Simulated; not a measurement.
# Angle-resolved view of four-layer ZrHBr, part 3 of 3

How far below the vacuum do the levels of four-layer ZrHBr lie, and where along the normal do they sit?

DFT, PBEsol, plane-wave PAW, default files, scalar-relativistic.

So far, work function, upper face (eV): step 2 (bands by layer) 3.55.

## (3) Other settings: hamiltonian.hubbard

This step: DFT, PBEsol, plane-wave PAW, default files, scalar-relativistic; changed: hamiltonian.hubbard = {"sites": [{"species": "Zr", "l": "d", "u_eff": 5.0}], "double_counting": "fll"}.

Some settings are changed to see whether the read-outs move.

The input, input.yaml:

```yaml
crystal:
  lattice:
    - [3.4509752348, -3.0e-10, 0.0]
    - [-1.7254876172, 2.9886322213, 0.0]
    - [0.0, 0.0, 52.4603177809]
  atoms:
    - { symbol: Br, position: [0.6666666667, 0.3333333333, 0.833670939] }
    - { symbol: Zr, position: [0.3333333333, 0.6666666667, 0.7983669654] }
    - { symbol: H, position: [0.6666666667, 0.3333333333, 0.7827672206] }
    - { symbol: H, position: [0.3333333333, 0.6666666667, 0.7601173005] }
    - { symbol: Zr, position: [0.6666666667, 0.3333333333, 0.744490486] }
    - { symbol: Br, position: [0.3333333333, 0.6666666667, 0.7093542672] }
    - { symbol: Br, position: [0.6666666667, 0.3333333333, 0.652465175] }
    - { symbol: Zr, position: [0.3333333333, 0.6666666667, 0.617340407] }
    - { symbol: H, position: [0.6666666667, 0.3333333333, 0.6017514904] }
    - { symbol: H, position: [0.3333333333, 0.6666666667, 0.57912172] }
    - { symbol: Zr, position: [0.6666666667, 0.3333333333, 0.5635366746] }
    - { symbol: Br, position: [0.3333333333, 0.6666666667, 0.5284104628] }
    - { symbol: Br, position: [0.6666666667, 0.3333333333, 0.4715895372] }
    - { symbol: Zr, position: [0.3333333333, 0.6666666667, 0.4364633254] }
    - { symbol: H, position: [0.6666666667, 0.3333333333, 0.42087828] }
    - { symbol: H, position: [0.3333333333, 0.6666666667, 0.3982485096] }
    - { symbol: Zr, position: [0.6666666667, 0.3333333333, 0.382659593] }
    - { symbol: Br, position: [0.3333333333, 0.6666666667, 0.347534825] }
    - { symbol: Br, position: [0.6666666667, 0.3333333333, 0.2906457328] }
    - { symbol: Zr, position: [0.3333333333, 0.6666666667, 0.255509514] }
    - { symbol: H, position: [0.6666666667, 0.3333333333, 0.2398826995] }
    - { symbol: H, position: [0.3333333333, 0.6666666667, 0.2172327794] }
    - { symbol: Zr, position: [0.6666666667, 0.3333333333, 0.2016330346] }
    - { symbol: Br, position: [0.3333333333, 0.6666666667, 0.166329061] }
kpoints:
  mp_grid: { grid: [12, 12, 1] }
scf:
  occupations: { method: fermi_dirac, width: 0.05 }
  n_extra_bands: 21
hamiltonian:
  xc: pbesol
  pseudopotentials: { kind: paw }
  hubbard: { sites: [{ species: Zr, l: d, u_eff: 5.0 }], double_counting: fll }
output:
  forces: true
  write_potential: true
  volumetric_format: []
  dos:
    projected:
      site_lists:
        layer_1: [0]
        layer_2: [1]
        layer_3: [2]
        other_layers: [3, 4, 5, 6, 7, 8, 9, 10, 11, 12, 13, 14, 15, 16, 17, 18, 19, 20, 21, 22, 23]
    de: 0.05
    e_range: [-30, 12]
    method: { smearing: { sigma: 0.15, scheme: gaussian } }
```

On the command line:

```sh
$ dft run input.yaml --threads 8 --pin off --max-ram 20480MiB --backend cpu --events-out ev --progress --plain --runs-dir out
```

Numbers of over 12 decimals in the logs are rounded to 6 here.

The program printed:

```text
Br: projections on atomic orbitals take those of the free atom [Ar 3d10] 4s2 4p5, of charge +0.00 (hamiltonian.pseudopotentials.projection_atoms); the dataset's partial waves leave at most 2.8e-6 of an orbital's norm unspanned inside its sphere
Zr: projections on atomic orbitals take those of the free atom [Ar 3d10] 4s2 4p6 4d2 5s2, of charge +0.00 (hamiltonian.pseudopotentials.projection_atoms); the dataset's partial waves leave at most 4.4e-6 of an orbital's norm unspanned inside its sphere
H: projections on atomic orbitals take those of the free atom 1s1, of charge +0.00 (hamiltonian.pseudopotentials.projection_atoms); the dataset's partial waves leave at most 1.2e-11 of an orbital's norm unspanned inside its sphere
[...]
Crystal: 24 atoms, lattice volume = 541.060 Å³
Basis set: ecut = 420 eV, 10483 PW (Γ), exchange–correlation on 48×48×720 points (8 copies of the dense FFT grid, shifted against one another)
Bands: 101, of which v1, the nominal top of the filled ones, is band 80 counted from 1 (79 counted from 0)
Symmetry: 12 space group operations
[...]
k-points: 19 of 144
[...]
SCF iter   1: F=—  HF=-55029.932312 eV  |F-HF|=—  |Δ(HF+E_count)|=         —  Δρ=4.65e-2  dr2=2.40e1  ethr=3.10e-3  ⟨swp⟩=8.4  Hψ=9016  notcnv=0  defer=14
[...]
SCF iter  14: F=-55026.213543 eV  HF=-55026.213543 eV  |F-HF|=2.33e-8  |Δ(HF+E_count)|=   4.63e-9  Δρ=7.83e-7  dr2=2.83e-8  ethr=6.25e-11  ⟨swp⟩=24.0  Hψ=18548  notcnv=0
SCF 1 converged in 14 iterations: F = -55026.213543 eV  dr2 = 2.83e-8
[...]
SCF converged after 14 iterations
Free energy (F): -55026.213543 eV
[...]
Internal energy: -55026.155579 eV  (E = F + TS)
E sigma→0 (E₀):  -55026.184561 eV
Entropy (-TS):   -0.057963 eV (-2.415 meV/atom)
Fermi energy:    7.239566 eV
[...]
--- Forces (eV/Å), atoms counted from 1 ---
  atom   1  Br     0.00000000    -0.00000000     0.66107790
  atom   2  Zr    -0.00000000     0.00000000     0.14320023
  atom   3  H     -0.00000000     0.00000000    -0.05818857
  atom   4  H     -0.00000000    -0.00000000     0.07059816
  atom   5  Zr    -0.00000000     0.00000000    -0.05181574
  atom   6  Br    -0.00000000     0.00000000    -0.55669561
  atom   7  Br     0.00000000    -0.00000000     0.56096645
  atom   8  Zr    -0.00000000     0.00000000     0.06672516
  atom   9  H      0.00000000     0.00000000    -0.06917020
  atom  10  H      0.00000000    -0.00000000     0.06995229
  atom  11  Zr    -0.00000000    -0.00000000    -0.06710578
  atom  12  Br    -0.00000000     0.00000000    -0.55835231
  atom  13  Br     0.00000000    -0.00000000     0.55835231
  atom  14  Zr     0.00000000    -0.00000000     0.06710578
  atom  15  H     -0.00000000     0.00000000    -0.06995229
  atom  16  H      0.00000000    -0.00000000     0.06917020
  atom  17  Zr     0.00000000    -0.00000000    -0.06672516
  atom  18  Br    -0.00000000     0.00000000    -0.56096645
  atom  19  Br     0.00000000    -0.00000000     0.55669561
  atom  20  Zr    -0.00000000     0.00000000     0.05181574
  atom  21  H      0.00000000     0.00000000    -0.07059816
  atom  22  H     -0.00000000    -0.00000000     0.05818857
  atom  23  Zr    -0.00000000    -0.00000000    -0.14320023
  atom  24  Br    -0.00000000     0.00000000    -0.66107790
  max |Σ_I F_I| component: 1.11e-16 eV/Å
--- Band table (eV; the first three rows and the last of 19) ---
  k-point 0: bands = [... 76 lower, 7.5034, 7.5034, 7.5138, 7.5138, 7.5260, 7.5260, 7.5349, 7.5349, ... 17 higher]
  k-point 1: bands = [... 76 lower, 7.1851, 7.2046, 7.2265, 7.2425, 7.5090, 7.5167, 7.5239, 7.5326, ... 17 higher]
  k-point 2: bands = [... 76 lower, 6.6227, 6.6585, 6.6995, 6.7297, 7.3626, 7.4100, 7.4915, 7.5790, ... 17 higher]
  k-point 18: bands = [... 76 lower, 7.4093, 7.4275, 7.4514, 7.4717, 7.9734, 8.0702, 8.1877, 8.2833, ... 17 higher]
Occupation matrices written to <dir>
```

Elapsed: 22 s, on 8 threads of Arm Neoverse V2, shared host; peak memory 3.4 GiB.

This step gave:

```
free energy                                    : -55026.2135 eV
energy at zero smearing                        : -55026.1846 eV
smearing term TS                               : 0.05796 eV
Fermi energy                                   : 7.240 eV
share of occupied states in no projected shell : 0.0073 of the occupied states in the window
DOS at the Fermi level                         : 6.633 states/eV/cell
work function, upper face                      : 3.561 eV
work function, lower face                      : 3.561 eV
```

The DOS has structure finer than the step of the table below, so its rows give means over 1 eV, whole bins alone (the curve runs from -30.0 to 2.12 eV). Peaks (eV: height): total -28.5: 82.0, -16.8: 26.2, -6.4: 20.4, -4.8: 26.0; Br 4p -7.0: 11.1, -4.7: 18.2; Zr 4d -4.9: 4.45, -1.8: 11.9, -0.9: 10.6, 1.2: 11.4; H 1s -28.7: 1.01, -7.6: 2.82, -6.4: 4.59, -4.9: 3.05; Zr 5s -17.3: 1.20, -7.6: 1.45, -1.9: 1.23, -0.9: 0.479.

* holds the states left over by the projection beside any projected weight of its own. Table of DOS by E, zero at the Fermi level; means over each step; 7 of 8 lines; values in states/eV/cell:

| E (eV) | total | Br 4p | Zr 4d | H 1s | Zr 5s | Zr 5p* | Br 4s |
| --- | --- | --- | --- | --- | --- | --- | --- |
| -29 | 23.0 | 0.144 | 0.0736 | 0.319 | 0.0672 | 0 | 0.0582 |
| -28 | 25.0 | 0.0825 | 0.0738 | 0.0479 | 0.0490 | 0 | 0.0189 |
| -27 | 0 | 0 | 0 | 0 | 0 | 0 | 0 |
| -26 | 0 | 0 | 0 | 0 | 0 | 0 | 0 |
| -25 | 0 | 0 | 0 | 0 | 0 | 0 | 0 |
| -24 | 0 | 0 | 0 | 0 | 0 | 0 | 0 |
| -23 | 0 | 0 | 0 | 0 | 0 | 0 | 0 |
| -22 | 0 | 0 | 0 | 0 | 0 | 0 | 0 |
| -21 | 0 | 0 | 0 | 0 | 0 | 0 | 0 |
| -20 | 0 | 0 | 0 | 0 | 0 | 0 | 0 |
| -19 | 0 | 0 | 0 | 0 | 0 | 0 | 0 |
| -18 | 1.11 | 0.00912 | 0.0254 | 9.0e-4 | 0.187 | 0.0113 | 0.871 |
| -17 | 14.7 | 0.110 | 0.843 | 0.0301 | 0.768 | 0.131 | 12.8 |
| -16 | 0.165 | 5.1e-4 | 0.0117 | 3.9e-4 | 0.00139 | 0.00125 | 0.149 |
| -15 | 0 | 0 | 0 | 0 | 0 | 0 | 0 |
| -14 | 0 | 0 | 0 | 0 | 0 | 0 | 0 |
| -13 | 0 | 0 | 0 | 0 | 0 | 0 | 0 |
| -12 | 0 | 0 | 0 | 0 | 0 | 0 | 0 |
| -11 | 0 | 0 | 0 | 0 | 0 | 0 | 0 |
| -10 | 0 | 0 | 0 | 9.7e-6 | 7.9e-6 | 0 | 0 |
| -9 | 1.08 | 0.159 | 0.0270 | 0.457 | 0.348 | 0.0280 | 0.0571 |
| -8 | 4.93 | 1.20 | 0.739 | 1.74 | 1.00 | 0.120 | 0.125 |
| -7 | 13.3 | 7.69 | 2.36 | 2.18 | 0.711 | 0.259 | 0.107 |
| -6 | 12.1 | 7.56 | 1.94 | 1.85 | 0.324 | 0.262 | 0.154 |
| -5 | 19.4 | 13.5 | 3.27 | 2.05 | 0.189 | 0.280 | 0.182 |
| -4 | 13.1 | 10.4 | 1.81 | 0.625 | 0.0292 | 0.156 | 0.0457 |
| -3 | 0.103 | 0.0847 | 0.0163 | 7.7e-4 | 1.2e-5 | 8.2e-4 | 2.9e-5 |
| -2 | 6.06 | 0.395 | 4.67 | 0.0741 | 0.509 | 0.378 | 0.0292 |
| -1 | 7.50 | 0.406 | 6.44 | 0.0737 | 0.353 | 0.226 | 0.00435 |
| 0 | 6.04 | 0.438 | 5.28 | 0.0296 | 0.0832 | 0.211 | 0.00542 |
| 1 | 11.5 | 0.895 | 9.89 | 0.0733 | 0.102 | 0.525 | 0.0219 |

Maxima picked by a test of local sharpness, so broad peaks and shoulders can be missing; peaks within 0.45 eV of a curve's cut are left out. Valence peaks, by row:

| photon energy (eV) | binding energy (eV) | height (% of the maximum within 13 eV) | main shell | its share (%) |
| --- | --- | --- | --- | --- |
| 21.2 | 6.45 | 68.45 | Br 4p | 68.51 |
| 21.2 | 4.75 | 100 | Br 4p | 76.98 |
| 21.2 | 1.8 | 36.3 | Zr 4d | 87.23 |
| 21.2 | 0.85 | 39.11 | Zr 4d | 90.68 |
| 60 | 28.5 | 401.2 | Zr 4p | 99.13 |
| 60 | 16.9 | 120 | Br 4s | 93.35 |
| 60 | 6.5 | 80.74 | Br 4p | 35.99 |
| 60 | 4.8 | 100 | Br 4p | 46.81 |
| 60 | 1.8 | 63.05 | Zr 4d | 89.5 |
| 60 | 0.85 | 67.54 | Zr 4d | 93.43 |
| 1487 | 28.5 | 397.6 | Zr 4p | 99.59 |
| 1487 | 16.9 | 91.53 | Br 4s | 95.31 |
| 1487 | 6.45 | 63.49 | Br 4p | 81.89 |
| 1487 | 4.7 | 100 | Br 4p | 86.85 |
| 1487 | 1.8 | 28.08 | Zr 4d | 75.63 |
| 1487 | 0.85 | 28.62 | Zr 4d | 83.18 |
| 2150 | 28.5 | 436.8 | Zr 4p | 99.61 |
| 2150 | 16.9 | 112.2 | Br 4s | 96.32 |
| 2150 | 6.45 | 63.08 | Br 4p | 84.3 |
| 2150 | 4.7 | 100 | Br 4p | 89.02 |
| 2150 | 1.8 | 23.22 | Zr 4d | 68.02 |
| 2150 | 0.85 | 22.84 | Zr 4d | 77.5 |
| 8048 | 28.5 | 555 | Zr 4p | 99.44 |
| 8048 | 16.9 | 317.6 | Br 4s | 98.21 |
| 8048 | 6.45 | 64.48 | Br 4p | 82.35 |
| 8048 | 4.65 | 100 | Br 4p | 89.74 |
| 8048 | 1.8 | 16.68 | Zr 4d | 28.72 |
| 8048 | 0.85 | 12.68 | Zr 4d | 42.37 |

Spectra as before, but with a recipe of its own (widths, and in some runs the light), which changes peak heights and what is resolved: Gaussian 0.3 eV, Lorentzian 0.2 eV plus 0.03 times the binding energy, linear light, analyser at 0°, emission 0° from the normal, Fermi edge at 20 K; some photon energies differ too.

Side by side:

| quantity | this run | base run | difference |
| --- | --- | --- | --- |
| work function, upper face (eV) | 3.5606 | 3.5477 | 0.0129 |
| work function, lower face (eV) | 3.5606 | 3.5477 | 0.0129 |
| DOS at the Fermi level (states/eV/cell) | 6.6325 | 7.9096 | -1.28 |

The work function move by 0.01 eV at most against the base run, so this change doesn't matter for them.

## (4) What came out

* work function: 3.55 eV

**Reading.** The Fermi level of four-layer ZrHBr lies 3.55 eV below the vacuum. At 21.2 eV the valence spectrum has its highest listed peaks within 10.8 eV at 0.8 eV (Zr 4d), 1.6 eV (Zr 4d), 4.6 eV (Br 4p) and 6.2 eV (Br 4p). At 1486.7 eV the valence spectrum has its highest listed peaks within 13 eV at 0.8 eV (Zr 4d), 1.6 eV (Zr 4d), 4.6 eV (Br 4p) and 6.2 eV (Br 4p), and the deeper Zr 4p line at 27.6 eV is higher still (without the spin–orbit splitting that a measurement shows). The shell named is the one with most of the intensity, cross sections included, not always the one with most states there. In the main run, from 1486.7 eV towards hard X-rays the Br 4s share grows by 17 points, as its cross section falls more slowly with photon energy than those of the shells it gains on. The structure comes from a computed Materials Project entry, not from a measurement. The in-plane lattice is the parent's, not this functional's own.

[Logs are printed without paths, hosts, clocks, repeated set-up lines and the standing remarks that a program may print on its own settings, such as how far it seeks lower states.]

[Hosts, paths, dates, database ids (printed as entryN), source tags and the programs' standing remarks are cut or masked in the printed files.]

[Maps of the electrostatic potential energy from the program leave out the sawtooth potential of an applied field or a dipole correction, so their vacuum need not be flat; work functions include it.]
